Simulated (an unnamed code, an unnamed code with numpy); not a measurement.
# Ca2Ge: band edges against volume, part 3 of 3

How does the volume move the gap of Ca2Ge? The cell was relaxed beforehand at this level; its volume lies 7.1 % under that of the starting entry.

unnamed code; DFT LDA, scalar-relativistic, plane waves, PAW.

So far, gap on the ground-state mesh (eV): step 2 (tight relaxation) 0.450; step 5 (effective masses, V/V0 1.06) 0.530; step 8 (effective masses, V/V0 1.03) 0.492; step 11 (effective masses, V/V0 0.97) 0.404; step 14 (effective masses, V/V0 0.94) 0.353.

## 16. Bands over the whole zone, band mesh 10×10×10, V/V0 0.9

File input.yaml:

```yaml
crystal:
  lattice:
    - [0.0, 3.3853095655, 3.3853095655]
    - [3.3853095655, 0.0, 3.3853095655]
    - [3.3853095655, 3.3853095655, 0.0]
  atoms:
    - { symbol: Ca, position: [0.75, 0.75, 0.75] }
    - { symbol: Ca, position: [0.25, 0.25, 0.25] }
    - { symbol: Ge, position: [0.0, 0.0, 0.0] }
kpoints:
  mp_grid: { grid: [8, 8, 8] }
  band_path:
    path:
      - [[0.0, 0.0, 0.0], [0.5, 0.0, 0.5], [0.625, 0.25, 0.625]]
      - [[0.375, 0.375, 0.75], [0.0, 0.0, 0.0], [0.5, 0.5, 0.5], [0.5, 0.25, 0.75], [0.5, 0.0, 0.5]]
    npoints: 8
hamiltonian:
  xc: lda
scf:
  occupations: { method: gaussian, width: 0.01 }
  n_extra_bands: 9
output:
  eigenvalues: true
  boltztrap: { nscf_kmesh: [10, 10, 10] }
checkpoint:
  read: start.run
  write: ck
  compress: false
  write_wavefunctions: false
  write_every: 100000
```

Launch:

```bash
dft run input.yaml --threads 4 --pin off --max-ram 8192MiB --backend cpu --events-out ev --progress --plain --runs-dir out
```

Numbers of over 12 decimals in the logs are rounded to 6 here.

The program printed:

```text
[...]
Crystal: 3 atoms, lattice volume = 77.593 Å³
Basis set: ecut = 420 eV, 1471 PW (Γ)
Bands: 26, of which v1, the nominal top of the filled ones, is band 17 counted from 1 (16 counted from 0)
Symmetry: 48 space group operations
[...]
k-points: 29 of 512
[...]
--- Band table (eV; the first three rows and the last of 29) ---
  k-point 0: bands = [... 13 lower, -0.5152, 6.5085, 6.5085, 6.5085, 8.9434, 8.9434, 9.0186, 12.8380, ... 5 higher]
  k-point 1: bands = [... 13 lower, -0.4161, 6.1518, 6.5783, 6.5783, 9.0060, 9.0060, 9.6403, 12.1562, ... 5 higher]
  k-point 2: bands = [... 13 lower, -0.1635, 5.5989, 6.7552, 6.7552, 9.2020, 9.2020, 10.6175, 11.4381, ... 5 higher]
  k-point 28: bands = [... 13 lower, 0.4524, 5.8759, 5.8759, 6.9264, 8.1552, 9.8989, 9.8989, 10.8709, ... 5 higher]
[key lines of the parts left out:]
SCF converged after 2 iterations
Free energy (F): -7762.775895 eV
Fermi energy:    7.421516 eV
```

The job ended after 1.7 s (4 threads of Arm Neoverse V2, shared host; peak memory 0.36 GiB).

## 17. Effective masses, V/V0 0.9

input.yaml, the sections that differ from step 16:

```yaml
kpoints:
  mp_grid: { grid: [8, 8, 8] }
output:
  eigenvalues: true
  eigenstates:
    kpoints:
      - [0.0, -0.5, -0.5]
      - [0.0, -0.49568969, -0.49568969]
      - [0.00431031, -0.5, -0.49568969]
      - [0.00431031, -0.49568969, -0.5]
      - [0.003047849, -0.496952151, -0.493904301]
      - [-0.003047849, -0.496952151, -0.5]
      - [0.003047849, -0.493904301, -0.496952151]
      - [-0.003047849, -0.5, -0.496952151]
      [... 98 more points cut here ...]
# crystal, hamiltonian, scf, checkpoint: as in step 16
```

The program printed:

```text
[...]
Crystal: 3 atoms, lattice volume = 77.593 Å³
Basis set: ecut = 420 eV, 1471 PW (Γ)
Bands: 26, of which v1, the nominal top of the filled ones, is band 17 counted from 1 (16 counted from 0)
Symmetry: 48 space group operations
[...]
k-points: 29 of 512
[...]
--- Band table (eV; the first three rows and the last of 29) ---
  k-point 0: bands = [... 13 lower, -0.5152, 6.5085, 6.5085, 6.5085, 8.9434, 8.9434, 9.0186, 12.8380, ... 5 higher]
  k-point 1: bands = [... 13 lower, -0.4161, 6.1518, 6.5783, 6.5783, 9.0060, 9.0060, 9.6403, 12.1562, ... 5 higher]
  k-point 2: bands = [... 13 lower, -0.1635, 5.5989, 6.7552, 6.7552, 9.2020, 9.2020, 10.6175, 11.4381, ... 5 higher]
  k-point 28: bands = [... 13 lower, 0.4524, 5.8759, 5.8759, 6.9264, 8.1552, 9.8989, 9.8989, 10.8709, ... 5 higher]
[key lines of the parts left out:]
SCF converged after 2 iterations
Free energy (F): -7762.775895 eV
Fermi energy:    7.421516 eV
```

The job ended after 2.1 s (4 threads; peak memory 0.36 GiB; 7.6 s of CPU time).

Principal masses from central differences at 0.008 and 0.03 1/Å; none where several bands meet, where no mass tensor could be fitted or where the gap at the point is too small for a parabola. Band extrema:

```
      band  point  k1    k2    k3  valleys in the zone  degeneracy  E - E_VBM (eV)  direct gap there (eV)  m1 (m_e)  m2 (m_e)  m3 (m_e)  DOS mass of one valley (m_e)  conductivity mass (m_e)  non-parabolicity (1/eV)
conduction      X   0  -0.5  -0.5                    3           1          0.2764                 0.2764     0.272     0.272     0.466                         0.326                    0.316                        -
   valence      X   0  -0.5  -0.5                    3           2               0                 0.2764         -         -         -                             -                        -                        -
```

At V/V0 = 0.9 the gap is 0.28 eV, from X to X, against 0.35 eV (X to X) at 0.94.

## 18. Another volume, V/V0 0.85

The next volume of the series.

The cell differs from the one that the last finished run ended in (a 4.788 → 4.697 Å, b 4.788 → 4.697 Å, c 4.788 → 4.697 Å).

File input.yaml:

```yaml
crystal:
  lattice:
    - [0.0, 3.3214204895, 3.3214204895]
    - [3.3214204895, 0.0, 3.3214204895]
    - [3.3214204895, 3.3214204895, 0.0]
  atoms:
    - { symbol: Ca, position: [0.75, 0.75, 0.75] }
    - { symbol: Ca, position: [0.25, 0.25, 0.25] }
    - { symbol: Ge, position: [0.0, 0.0, 0.0] }
kpoints:
  mp_grid: { grid: [8, 8, 8] }
hamiltonian:
  xc: lda
scf:
  occupations: { method: gaussian, width: 0.02 }
output:
  forces: true
  stress: true
  eigenvalues: true
```

The program printed:

```text
[...]
Crystal: 3 atoms, lattice volume = 73.283 Å³
Basis set: ecut = 420 eV, 1459 PW (Γ)
Bands: 21, of which v1, the nominal top of the filled ones, is band 17 counted from 1 (16 counted from 0)
Symmetry: 48 space group operations
[...]
k-points: 29 of 512
[...]
P = ⅓ Tr σ = 9.1387 GPa (91.387 kbar)
--- Band table (eV; the first three rows and the last of 29) ---
  k-point 0: bands = [... 13 lower, -0.0607, 6.9874, 6.9874, 6.9874, 9.4932, 9.4932, 9.8259, 13.6561]
  k-point 1: bands = [... 13 lower, 0.0482, 6.6519, 7.0663, 7.0663, 9.5632, 9.5632, 10.4518, 12.9425]
  k-point 2: bands = [... 13 lower, 0.3255, 6.1205, 7.2682, 7.2682, 9.7798, 9.7798, 11.4289, 12.2236]
  k-point 28: bands = [... 13 lower, 0.9952, 6.4481, 6.4481, 7.5474, 8.6783, 10.5402, 10.5402, 11.5609]
[key lines of the parts left out:]
SCF converged after 6 iterations
Free energy (F): -7762.583865 eV
Fermi energy:    8.002042 eV
```

The job ended after 0.68 s (4 threads; peak memory 0.36 GiB).

The run ends at a pressure of 9.14 GPa.

## 19. Bands over the whole zone, band mesh 12×12×12, V/V0 0.85

input.yaml, the sections that differ from step 18:

```yaml
kpoints:
  mp_grid: { grid: [8, 8, 8] }
  band_path:
    path:
      - [[0.0, 0.0, 0.0], [0.5, 0.0, 0.5], [0.625, 0.25, 0.625]]
      - [[0.375, 0.375, 0.75], [0.0, 0.0, 0.0], [0.5, 0.5, 0.5], [0.5, 0.25, 0.75], [0.5, 0.0, 0.5]]
    npoints: 8
scf:
  occupations: { method: gaussian, width: 0.01 }
  n_extra_bands: 9
output:
  eigenvalues: true
  boltztrap: { nscf_kmesh: [12, 12, 12] }
checkpoint:
  read: start.run
  write: ck
  compress: false
  write_wavefunctions: false
  write_every: 100000
# crystal, hamiltonian: as in step 18
```

The program printed:

```text
[...]
Crystal: 3 atoms, lattice volume = 73.283 Å³
Basis set: ecut = 420 eV, 1459 PW (Γ)
Bands: 26, of which v1, the nominal top of the filled ones, is band 17 counted from 1 (16 counted from 0)
Symmetry: 48 space group operations
[...]
k-points: 29 of 512
[...]
--- Band table (eV; the first three rows and the last of 29) ---
  k-point 0: bands = [... 13 lower, -0.0608, 6.9874, 6.9874, 6.9874, 9.4932, 9.4932, 9.8259, 13.6561, ... 5 higher]
  k-point 1: bands = [... 13 lower, 0.0481, 6.6518, 7.0663, 7.0663, 9.5632, 9.5632, 10.4518, 12.9425, ... 5 higher]
  k-point 2: bands = [... 13 lower, 0.3254, 6.1204, 7.2681, 7.2681, 9.7798, 9.7798, 11.4288, 12.2236, ... 5 higher]
  k-point 28: bands = [... 13 lower, 0.9951, 6.4481, 6.4481, 7.5474, 8.6782, 10.5402, 10.5402, 11.5609, ... 5 higher]
[key lines of the parts left out:]
SCF converged after 2 iterations
Free energy (F): -7762.583865 eV
Fermi energy:    8.001402 eV
```

The job ended after 1.9 s (4 threads; peak memory 0.35 GiB; 6.8 s of CPU time).

Electronic bands along the path, in eV, zero at the Fermi level of the run; v1 is the highest filled band, c1 the lowest empty one:

```
    point     v3     v2     v1    c1    c2    c3    c4
        Γ  -1.01  -1.01  -1.01  1.49  1.49  1.82  5.66
  halfway  -2.10  -0.57  -0.57  1.24  1.86  3.22  4.28
        X  -2.49  -0.08  -0.08  0.08  1.68  2.31  4.09
  halfway  -2.36  -0.51  -0.10  0.26  1.94  2.38  3.88
        U  -2.00  -1.15  -0.17  0.55  2.39  2.60  3.38
jump to K  -2.00  -1.15  -0.17  0.55  2.39  2.60  3.38
  halfway  -1.97  -0.78  -0.65  1.67  1.92  3.41  4.04
        Γ  -1.01  -1.01  -1.01  1.49  1.49  1.82  5.66
  halfway  -1.88  -0.73  -0.73  1.78  1.78  3.43  4.22
        L  -2.37  -0.41  -0.41  2.36  2.36  2.92  3.14
  halfway  -2.05  -1.05  -0.32  1.16  2.57  2.94  3.10
        W  -1.55  -1.55  -0.45  0.68  2.54  2.54  3.56
  halfway  -2.23  -0.65  -0.34  0.44  2.11  2.44  3.82
        X  -2.49  -0.08  -0.08  0.08  1.68  2.31  4.09
```

On this path the gap is direct, 0.17 eV, with the valence top at X and the conduction bottom at X.

## 20. Curvature at the band edges, V/V0 0.85

input.yaml, the sections that differ from step 19:

```yaml
kpoints:
  mp_grid: { grid: [8, 8, 8] }
output:
  eigenvalues: true
  eigenstates:
    kpoints:
      - [0.0, -0.5, -0.5]
      - [0.0, -0.495771036, -0.495771036]
      - [0.004228964, -0.5, -0.495771036]
      - [0.004228964, -0.495771036, -0.5]
      - [0.002990329, -0.497009671, -0.494019342]
      - [-0.002990329, -0.497009671, -0.5]
      - [0.002990329, -0.494019342, -0.497009671]
      - [-0.002990329, -0.5, -0.497009671]
      [... 98 more points cut here ...]
# crystal, hamiltonian, scf, checkpoint: as in step 19
```

The program printed:

```text
[...]
Crystal: 3 atoms, lattice volume = 73.283 Å³
Basis set: ecut = 420 eV, 1459 PW (Γ)
Bands: 26, of which v1, the nominal top of the filled ones, is band 17 counted from 1 (16 counted from 0)
Symmetry: 48 space group operations
[...]
k-points: 29 of 512
[...]
--- Band table (eV; the first three rows and the last of 29) ---
  k-point 0: bands = [... 13 lower, -0.0608, 6.9874, 6.9874, 6.9874, 9.4932, 9.4932, 9.8259, 13.6561, ... 5 higher]
  k-point 1: bands = [... 13 lower, 0.0481, 6.6518, 7.0663, 7.0663, 9.5632, 9.5632, 10.4518, 12.9425, ... 5 higher]
  k-point 2: bands = [... 13 lower, 0.3254, 6.1204, 7.2681, 7.2681, 9.7798, 9.7798, 11.4288, 12.2236, ... 5 higher]
  k-point 28: bands = [... 13 lower, 0.9951, 6.4481, 6.4481, 7.5474, 8.6782, 10.5402, 10.5402, 11.5609, ... 5 higher]
[key lines of the parts left out:]
SCF converged after 2 iterations
Free energy (F): -7762.583865 eV
Fermi energy:    8.001402 eV
```

Elapsed: 2 s, on 4 threads; peak memory 0.35 GiB; 7.3 s of CPU time.

Principal masses from central differences at 0.008 and 0.03 1/Å; none where several bands meet, where no mass tensor could be fitted or where the gap at the point is too small for a parabola. Band extrema:

```
      band  point  k1    k2    k3  valleys in the zone  degeneracy  E - E_VBM (eV)  direct gap there (eV)  m1 (m_e)  m2 (m_e)  m3 (m_e)  DOS mass of one valley (m_e)  conductivity mass (m_e)  non-parabolicity (1/eV)
conduction      X   0  -0.5  -0.5                    3           1          0.1659                 0.1659     0.201     0.201     0.447                         0.262                    0.246                        -
   valence      X   0  -0.5  -0.5                    3           2               0                 0.1659         -         -         -                             -                        -                        -
```

At V/V0 = 0.85 the gap is 0.17 eV, from X to X, against 0.28 eV (X to X) at 0.9.

## 21. The series

This step: DFT LDA, scalar-relativistic, plane waves, PAW (unnamed code with numpy post-processing).

Series, by row:

```
V/V0  pressure (GPa)  gap (eV)  VBM  CBM  electron conductivity mass (m_e)  hole conductivity mass (m_e)
1.06           -2.13    0.5303    X    X                             0.403                          1.61
1.03           -1.15    0.4922    X    X                             0.393                          1.43
0.97            1.32    0.4039    X    X                             0.367                          1.18
0.94            2.85    0.3528    X    X                             0.349                          1.08
 0.9             5.3    0.2764    X    X                             0.316                         0.984
0.85            9.14    0.1659    X    X                             0.246                          0.79
```

Gap against pressure:

```
pressure (GPa)  gap (eV)
         -2.13     0.530
         -1.15     0.492
          1.32     0.404
          2.85     0.353
          5.30     0.276
          9.14     0.166
```

## 22. What came out

```yaml
v_v0_first_and_last: 1.06 and 0.85
pressure_gpa_first_and_last: -2.13 and 9.14
gap_ev_first_and_last: 0.5303 and 0.1659
electron_conductivity_mass_m_e_first_and_last: 0.403 and 0.246
hole_conductivity_mass_m_e_first_and_last: 1.61 and 0.79
```

What this shows: A parabola through the 4 points from -2.1 to 2.9 GPa with the conduction minimum at X gives a gap of 0.45 eV and a slope of -36 meV/GPa at zero pressure. The gap narrows with pressure over the whole range. A real crystal may change phase within this range. Semilocal functionals usually give gaps that are too small, and light masses that are too light along with them. Spin–orbit coupling is left out, which can shift and split bands of the heavier elements.

[Launcher and loader lines and one remark on files are left out of these logs.]

[Logs are printed without paths, hosts, clocks, repeated set-up lines and the standing remarks that a program may print on its own settings, such as how far it seeks lower states.]

[Hosts, paths, dates, database ids (printed as entryN), source tags and the programs' standing remarks are cut or masked in the printed files.]
